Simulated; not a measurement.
## Magnetocrystalline anisotropy of EuCd2P2

Aim: the direction that the moments of EuCd2P2 prefer, and how far the answer is converged.

Main program and level: unnamed code; PBEsol with U = 6 eV on Eu f; plane-wave spin-polarised DFT, collinear, default PAW files, self-consistent single point.

Report form: the programs' logs are mostly left out.

## Step 1: The structure

It takes space group P-3m1 (No. 164, trigonal). Conventional cell: a = 4.340 Å, b = 4.340 Å, c = 7.133 Å, α = 90.00°, β = 90.00°, γ = 120.00°. Nearest to Eu lie 6 P at 3.06 Å. Nearest to Cd lie 4 P at 2.64 to 2.79 Å. Nearest to P lie 4 Cd at 2.64 to 2.79 Å and 3 Eu at 3.06 Å. Farther neighbours are not listed.

## Step 2: The magnetic state

The anisotropy is taken about the ferromagnetic state from the start «ferro +», the lowest with moments of 2 typed orders that finished; other orders were not tried. Wavevectors q are in fractions of the reciprocal vectors of the smallest cell of the crystal, not of the conventional one.

Contents of input.yaml:

```yaml
crystal:
  lattice:
    - [4.3397285508, 0.0, 0.0]
    - [-2.1698642754, 3.7583151705, 0.0]
    - [0.0, 0.0, 7.13261692]
  atoms:
    - { symbol: Eu, position: [0.0, 0.0, 0.0], spin: 7.0 }
    - { symbol: Cd, position: [0.66666667, 0.33333333, 0.36159118] }
    - { symbol: Cd, position: [0.33333333, 0.66666667, 0.63840882] }
    - { symbol: P, position: [0.66666667, 0.33333333, 0.75297234] }
    - { symbol: P, position: [0.33333333, 0.66666667, 0.24702766] }
magnetization:
  spin_polarized: true
kpoints:
  mp_grid: { grid: [12, 12, 6] }
hamiltonian:
  xc: pbesol
  hubbard: { sites: [{ species: Eu, l: f, u_eff: 6.0 }] }
scf:
  occupations: { method: fermi_dirac, width: 0.1 }
  lower_state_search: "off"
checkpoint:
  write: ground.run
  compress: false
  write_wavefunctions: false
  write_every: 100000
```

Started as:

```
dft run input.yaml --threads 4 --pin off --max-ram 8192MiB --backend cpu --events-out ev --progress --plain --runs-dir out
```

Wall time 23 s (4 threads of Arm Neoverse V2, shared host); peak memory 1.1 GiB.

Site moment by atom:

| atom | site moment (μB) |
| --- | --- |
| Eu1 | 6.88 |
| Cd2 | 0.00 |
| Cd3 | 0.00 |
| P4 | -0.03 |
| P5 | -0.03 |

## Step 3: Anisotropy on a 8×8×4 mesh

Without spin–orbit coupling the computed energy does not depend on the moments' direction. This run adds it in second variation and turns the moments along several directions.

input.yaml, the sections that differ from step 2:

```yaml
crystal:
  lattice:
    - [4.3397285508, 0.0, 0.0]
    - [-2.1698642754, 3.7583151705, 0.0]
    - [0.0, 0.0, 7.13261692]
  atoms:
    - { symbol: Eu, position: [0.0, 0.0, 0.0], spin: 6.9 }
    - { symbol: Cd, position: [0.66666667, 0.33333333, 0.36159118] }
    - { symbol: Cd, position: [0.33333333, 0.66666667, 0.63840882] }
    - { symbol: P, position: [0.66666667, 0.33333333, 0.75297234] }
    - { symbol: P, position: [0.33333333, 0.66666667, 0.24702766] }
output:
  eigenstates:
    nscf_kmesh: { grid: [8, 8, 4] }
    top_band: c102
    magnetocrystalline_anisotropy: {}
checkpoint:
  read: ground.run
# magnetization, kpoints, hamiltonian, scf: as in step 2
```

The job ended after 66 s (4 threads; peak memory 1.2 GiB).

Numbers from this step:

| Quantity | Value |
| --- | --- |
| free energy | -26515.5291 eV |
| gap by band count | 0.3419 eV |
| magnetization | 7.000 μB |
| symmetry operations | 12 |
| final state | ferromagnetic |
| electrons in the Hubbard shells | 6.982 electrons |
| kernel scale | 1.007 |
| Goldstone residual | 0.009995 |
| uniaxial constants K1, K2 | -0.06904, -0.005662 meV |
| K1, K2 by tetrahedra | -0.07002, -0.005874 meV |

Force theorem, second variation; meV a cell from the first direction. Anisotropy, by row:

| x | y | z | energy (meV) | energy tetrahedra (meV) | beyond first order (meV) | on atom Eu1 (meV) | on atom Cd2 (meV) | on atom Cd3 (meV) | on atom P4 (meV) | on atom P5 (meV) |
| --- | --- | --- | --- | --- | --- | --- | --- | --- | --- | --- |
| 0 | 0 | 1 | 0 | 0 | 0.1036 | 0 | 0 | 0 | 0 | 0 |
| 1 | 0 | 0 | -0.0747 | -0.0759 | 0.103 | -0.03812 | -0.01123 | -0.01123 | -0.00344 | -0.00344 |
| 0.866 | 0.5 | 0 | -0.07469 | -0.07588 | 0.103 | -0.0381 | -0.01123 | -0.01123 | -0.003441 | -0.003441 |
| 0.7071 | 0 | 0.7071 | -0.03594 | -0.03648 | 0.1028 | -0.01766 | -0.005369 | -0.005369 | -0.001659 | -0.001659 |
| 0.6124 | 0.3535 | 0.7071 | -0.03656 | -0.03719 | 0.1029 | -0.0182 | -0.005507 | -0.005507 | -0.001698 | -0.001698 |

Energies count from the first direction. A cell here is the cell of the run, with 5 atoms. «Beyond first order» is the run's estimate of what its approximation leaves out. The last columns give the parts found on single atoms, which need not add up to the whole.

The directions spread over 0.0747 meV a cell, the easiest of those tried, (1.00, 0.00, 0.00), lying 90° from the conventional c axis. The largest of the run's measures of uncertainty (scatter between sub-meshes where computed, gap between the sums, terms beyond first order) is 0.104 meV.

## Step 4: Anisotropy on a 16×16×8 mesh

Differences of this size are sensitive to the sampling, so the pass is repeated on another mesh.

Changes to input.yaml since step 3:

```diff
@@ -23,3 +23,3 @@
   eigenstates:
-    nscf_kmesh: { grid: [8, 8, 4] }
+    nscf_kmesh: { grid: [16, 16, 8] }
     top_band: c102
```

Run time: 2.9 min. Hardware: 4 threads; peak memory 3.3 GiB; 11 min of CPU time.

This step gave:

| Property | Result |
| --- | --- |
| free energy | -26515.5291 eV |
| gap by band count | 0.3419 eV |
| magnetization | 7.000 μB |
| symmetry operations | 12 |
| final state | ferromagnetic |
| electrons in the Hubbard shells | 6.982 electrons |
| kernel scale | 1.007 |
| Goldstone residual | 0.009992 |
| uniaxial constants K1, K2 | -0.07621, -0.005429 meV |
| K1, K2 by tetrahedra | -0.07711, -0.005613 meV |

Force theorem, second variation; meV a cell from the first direction. Anisotropy, by row:

| x | y | z | energy (meV) | energy tetrahedra (meV) | beyond first order (meV) | spread (meV) | spread tetrahedra (meV) | on atom Eu1 (meV) | on atom Cd2 (meV) | on atom Cd3 (meV) | on atom P4 (meV) | on atom P5 (meV) |
| --- | --- | --- | --- | --- | --- | --- | --- | --- | --- | --- | --- | --- |
| 0 | 0 | 1 | 0 | 0 | 0.1038 | 0 | 0 | 0 | 0 | 0 | 0 | 0 |
| 1 | 0 | 0 | -0.08165 | -0.08272 | 0.1031 | 0.01267 | 0.01393 | -0.04367 | -0.01191 | -0.01191 | -0.003451 | -0.003451 |
| 0.866 | 0.5 | 0 | -0.08164 | -0.08271 | 0.1031 | 0.01269 | 0.01396 | -0.04365 | -0.01191 | -0.01191 | -0.003452 | -0.003452 |
| 0.7071 | 0 | 0.7071 | -0.03946 | -0.03996 | 0.1029 | 0.01099 | 0.01159 | -0.02047 | -0.005716 | -0.005716 | -0.001679 | -0.001679 |
| 0.6124 | 0.3535 | 0.7071 | -0.04011 | -0.04066 | 0.103 | 0.01051 | 0.01124 | -0.02106 | -0.005853 | -0.005853 | -0.001709 | -0.001709 |

The directions spread over 0.0816 meV a cell, the easiest of those tried, (1.00, 0.00, 0.00), lying 90° from the conventional c axis. The largest of the run's measures of uncertainty (scatter between sub-meshes where computed, gap between the sums, terms beyond first order) is 0.104 meV.

## Step 5: Convergence

| mesh | range of energies (meV a cell) | easiest, from c (°) | time |
| --- | --- | --- | --- |
| 8×8×4 | 0.0747 | 90 | 66 s |
| 16×16×8 | 0.0816 | 90 | 2.9 min |

## Step 6: What came out

* spread of the directions' energies: 0.0816 meV a cell
* largest measure of uncertainty: 0.104 meV

**Reading.** The easy direction is not determined: the directions spread over 0.0816 meV a cell, while its error estimate, its scatter between sub-meshes or the gap between its two sums reaches 0.104 meV. Between the last two meshes the direction of the smeared sum stays and the size goes from 0.0747 to 0.0816 meV.

**Limits.** The dipole–dipole energy is not included. The cell is a computed entry of a database, at its computed volume; whether it is the phase that this substance takes at low temperature was not checked, so the results belong to this structure alone. The program's own search for lower states was off in the run that this rests on. The 4f shell is half filled, so it carries no orbital moment to first order.

[Logs and program files are shortened in this print: banners, set-up blocks, solver, clock and traceback lines can be left out without a mark of their own.]

[Logs are printed without paths, hosts, clocks, repeated set-up lines and the standing remarks that a program may print on its own settings, such as how far it seeks lower states.]

[Hosts, paths, dates, database ids (printed as entryN), source tags and the programs' standing remarks are cut or masked in the printed files.]

[Where a cell is said to come from a database of computed structures, the database is the Materials Project.]
